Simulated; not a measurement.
# ZrTiO4 (P2_12_12): G0W0 under other settings

Aim: change settings of a G0W0 run on ZrTiO4 (P2_12_12) and see what moves.

Main program and level: unnamed code; G0W0 on LDA, plane waves, PAW; PAW set soft_1.

Most raw output is cut from this account.

**1. The structure**

The structure is orthorhombic, space group P2_12_12 (No. 18). The conventional cell has a = 4.743 Å, b = 5.104 Å, c = 5.651 Å, α = 90.00°, β = 90.00°, γ = 90.00°. Nearest to Zr lie 6 O at 2.03 to 2.21 Å. Nearest to Ti lie 6 O at 1.90 to 2.06 Å. Nearest to O lie 2 Ti at 1.90 to 2.02 Å and 1 Zr at 2.21 Å. Nearest to O lie 2 Zr at 2.03 to 2.06 Å and 1 Ti at 2.06 Å. Farther neighbours and most contacts between anions are not listed.

The cell and positions are those that the Materials Project relaxed with its own functionals (PBE, PBE+U or r2SCAN), kept fixed.

**2. The base run: 2×2×2 mesh, 310 empty bands, screening to 100 eV, PAW set soft_1 files**

G0W0 replaces the xc potential by the self-energy, built once from these orbitals. Only a window of levels is corrected, while the sums run over the empty bands that the input names. This step takes PAW set soft_1 files.

input.yaml reads:

```yaml
crystal:
  lattice:
    - [4.74274337, 0.0, 0.0]
    - [0.0, 5.10380047, 0.0]
    - [0.0, 0.0, 5.65073233]
  atoms:
    - { symbol: Zr, position: [0.0, 0.5, 0.42203222] }
    - { symbol: Zr, position: [0.5, 0.0, 0.57796778] }
    - { symbol: Ti, position: [0.0, 0.0, 0.07107427] }
    - { symbol: Ti, position: [0.5, 0.5, 0.92892573] }
    - { symbol: O, position: [0.73671485, 0.17688986, 0.87517424] }
    - { symbol: O, position: [0.76328515, 0.67688986, 0.12482576] }
    - { symbol: O, position: [0.23671485, 0.32311014, 0.12482576] }
    - { symbol: O, position: [0.26328515, 0.82311014, 0.87517424] }
    - { symbol: O, position: [0.28320287, 0.33981253, 0.64871139] }
    - { symbol: O, position: [0.21679713, 0.83981253, 0.35128861] }
    - { symbol: O, position: [0.78320287, 0.16018747, 0.35128861] }
    - { symbol: O, position: [0.71679713, 0.66018747, 0.64871139] }
kpoints:
  mp_grid: { grid: [2, 2, 2] }
hamiltonian:
  xc: lda
  pseudopotentials: { kind: paw, paw: { folder: soft_1 }, xc_functional: pbe }
scf:
  occupations: { method: fixed }
gw:
  n_empty_bands: 310
  ecut_chi: 100
  qp_bands: [v4, c4]
  qp_kpoints: band_edges
  screening: { model: contour_deformation }
```

Started as:

```
$ dft run input.yaml --threads 2 --pin off --max-ram 92160MiB --backend cuda --events-out ev --progress --plain --runs-dir out --devices 1 --max-vram 13GiB
```

Elapsed: 16 s, on 1 × NVIDIA H100 80GB HBM3 (shared by 6 runs) with 2 threads of AMD EPYC 7R13 (Zen 3), shared host; peak memory 1.4 GiB.

Numbers from this step:

```
bands summed                                 : 358
RPA ε∞ on this mesh (eigenvalues)            : 5.871, 6.495, 6.706
plane waves in the screening matrix          : 303
q-points in the mesh                         : 8
G0W0 gap on the mesh                         : 4.425 eV
k of the valence top                         : 0, 0, 0
k of the conduction bottom                   : 0, 0, 0
starting gap on the mesh                     : 2.662 eV
Z at the valence top                         : 0.7206
Z at the conduction bottom                   : 0.7181
least direct G0W0 gap on the computed points : 4.425 eV
```

The gap on the mesh goes from 2.66 eV to 4.42 eV, a correction of +1.76 eV. Between the two edge states, bare exchange in place of the xc potential would open the gap by 13.75 eV, and correlation takes back 11.98 eV.

**3. Variant: potentials**

Other atomic data (norm-conserving) test the pseudisation: the cutoff goes from 420 to 1142.88 eV, with the same valence electrons.

This step: G0W0 on LDA, plane waves, norm-conserving pseudopotentials.

Changes to input.yaml since step 2:

```diff
@@ -22,3 +22,3 @@
   xc: lda
-  pseudopotentials: { kind: paw, paw: { folder: soft_1 }, xc_functional: pbe }
+  pseudopotentials: { kind: nc }
 scf:
```

It took 18 s on 1 × NVIDIA H100 80GB HBM3 (shared by 6 runs) with 2 threads; peak memory 1.9 GiB.

The G0W0 gap on the mesh is 4.490 eV.

Against the base:

| setting | base | variant |
| --- | --- | --- |
| files | PAW set soft_1 | norm-conserving |

| quantity | variant | base |
| --- | --- | --- |
| starting gap on the mesh | 2.692 | 2.662 |
| G0W0 gap on the mesh | 4.490 | 4.425 |
| least direct G0W0 gap on the computed points | 4.490 | 4.425 |
| Z at the valence top | 0.721 | 0.721 |
| Z at the conduction bottom | 0.719 | 0.718 |

**4. Variant: potentials**

This step: G0W0 on LDA, plane waves, PAW.

Changes to input.yaml since step 3:

```diff
@@ -22,3 +22,3 @@
   xc: lda
-  pseudopotentials: { kind: nc }
+  pseudopotentials: { kind: paw, source: dft }
 scf:
```

Wall time 22 s (1 × NVIDIA H100 80GB HBM3 (shared by 6 runs) with 2 threads); peak memory 1.8 GiB; 30 s of CPU time.

The G0W0 gap on the mesh is 4.429 eV.

Against the base:

| setting | base | variant |
| --- | --- | --- |
| files | PAW set soft_1 | hard PAW |

| quantity | variant | base |
| --- | --- | --- |
| starting gap on the mesh | 2.663 | 2.662 |
| G0W0 gap on the mesh | 4.429 | 4.425 |
| least direct G0W0 gap on the computed points | 4.429 | 4.425 |
| Z at the valence top | 0.721 | 0.721 |
| Z at the conduction bottom | 0.718 | 0.718 |

**5. Variant: frequency model**

A plasmon pole stands in for the full frequency dependence of the screening; this run shows what that costs in accuracy.

This step: G0W0 on LDA, plane waves, PAW; PAW set soft_1.

Changes to input.yaml since step 4:

```diff
@@ -22,3 +22,3 @@
   xc: lda
-  pseudopotentials: { kind: paw, source: dft }
+  pseudopotentials: { kind: paw, paw: { folder: soft_1 }, xc_functional: pbe }
 scf:
@@ -30,2 +30,2 @@
   qp_kpoints: band_edges
-  screening: { model: contour_deformation }
+  screening: { model: godby_needs }
```

The job ended after 15 s (1 × NVIDIA H100 80GB HBM3 (shared by 6 runs) with 2 threads; peak memory 1.4 GiB).

The G0W0 gap on the mesh is 4.526 eV.

Against the base:

| setting | base | variant |
| --- | --- | --- |
| frequency model | contour deformation | plasmon pole |

| quantity | variant | base |
| --- | --- | --- |
| starting gap on the mesh | 2.662 | 2.662 |
| G0W0 gap on the mesh | 4.526 | 4.425 |
| least direct G0W0 gap on the computed points | 4.526 | 4.425 |
| Z at the valence top | 0.771 | 0.721 |
| Z at the conduction bottom | 0.776 | 0.718 |

**6. Results**

```
base            : 4.42 eV, 16 s
potentials      : 4.49 eV, 18 s
potentials      : 4.43 eV, 22 s
frequency model : 4.53 eV, 15 s
```

In words: Potentials: the gap moves by +0.07 eV (the plane-wave cutoff goes from 420 to 1142.88 eV). Potentials: the gap moves by +0.005 eV (the plane-wave cutoff goes from 420 to 930 eV). Frequency model: the gap moves by +0.10 eV. All runs here use a coarse mesh and modest cutoffs; they test settings and are not final values. The 2×2×2 mesh is coarse for this cell (its supercell is 9 Å along the shortest edge). The RPA ε∞ on it, from the LDA start, is 5.87, 6.50 and 6.71; such meshes misread the long-range screening, most where the gap is narrow. The many-body steps are scalar-relativistic: spin-orbit coupling is not in them.

[Paths, hosts, dates, memory and timing lines, banners, echoed tables and standing remarks are left out of the program output.]

[Logs are printed without paths, hosts, clocks, repeated set-up lines and the standing remarks that a program may print on its own settings, such as how far it seeks lower states.]

[Runs of the session that timed out or met a known fault of the program may be left out.]

[Cells called generated may have been cut or substituted from an entry of the Crystallography Open Database or the Materials Project.]

[Hosts, paths, dates, database ids (printed as entryN), source tags and the programs' standing remarks are cut or masked in the printed files.]
